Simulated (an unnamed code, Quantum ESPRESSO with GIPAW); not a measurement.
# Which form of MgF2? 19F NMR of its polymorphs

All values are calculated: GIPAW with PBEsol, plane-wave PAW files from pslibrary 1.0.0 recipes, without spin-orbit coupling (Quantum ESPRESSO with GIPAW, a patched development version). Reference lines, from the same functional and files: 19F: δ = (90.6 − σ) / 1.258, zero at CFCl3, fitted to 14 measured values, from BaF2, BaLiF3, CdF2, InF3, K3YF6, KF, LiF, MgF2 and NaF and others, with a scatter of 7.1 ppm r.m.s. (CaF2, LaF3 and ScF3 fall off this line, as semilocal functionals put their cations' empty d or f shells too low, and are left out), on σ without the shape term. Kinds of site that fitted badly were split off after the misses were seen, so the scatter is that of the points kept. Spans are on the shift scale, from tensors without the shape term.

Some cells are computed entries of the Materials Project and may be hypothetical forms.

2 structures of MgF2 from crystal databases, some of which may be hypothetical or stable only far from ambient conditions:

| form | space group | atoms in the primitive cell | its edges (Å) | geometry | F sites |
| --- | --- | --- | --- | --- | --- |
| A | Imma | 6 | 5.75, 5.75, 5.75 | atoms relaxed | bound to Mg3 (2 atoms); bound to Mg2 (2 atoms) |
| B | P4_2/mnm (Sellaite) | 6 | 4.62, 4.62, 3.05 | atoms relaxed | bound to Mg3 (4 atoms) |

One of them gives these 19F lines:

| δ_iso (ppm) | relative area | span (ppm) |
| --- | --- | --- |
| -205.2 | 1 | 30.1 |

Simulated spectrum, 19F MAS at 60 kHz, 9.4 T (376.7 MHz), lines broadened by 2 ppm; rigid lattice, with dipolar and J couplings left out: a single narrow line at -205.2 ppm.

**Question.** Which form is it?

Form B (P4_2/mnm). The calculated lines of all forms:

| form | δ_iso (ppm) | relative area | span (ppm) |
| --- | --- | --- | --- |
| A | -218.2 | 1 | 43.4 |
| A | -244.7 | 1 | 58.0 |
| B | -205.2 | 1 | 30.1 |

What tells it apart: from A, the number of sites (1 against 2).

Measured cost of this study's runs, whether or not they are used above (PBEsol, MgF2, 6 atoms), on shared hosts:

| program | run | k-mesh | cutoff | hardware | wall time |
| --- | --- | --- | --- | --- | --- |
| unnamed code | SCF and fields at the nuclei | 5×5×5 | 420 eV | 4 threads of Arm Neoverse V1 | 1.1 s |

Each time is that of one step. Some steps read the files of earlier runs, which need not all be listed here.

[Hosts, paths, dates, database ids (printed as entryN), source tags and the programs' standing remarks are cut or masked in the printed files.]

[This study's Quantum ESPRESSO runs used a patched development version (8.0dev).]
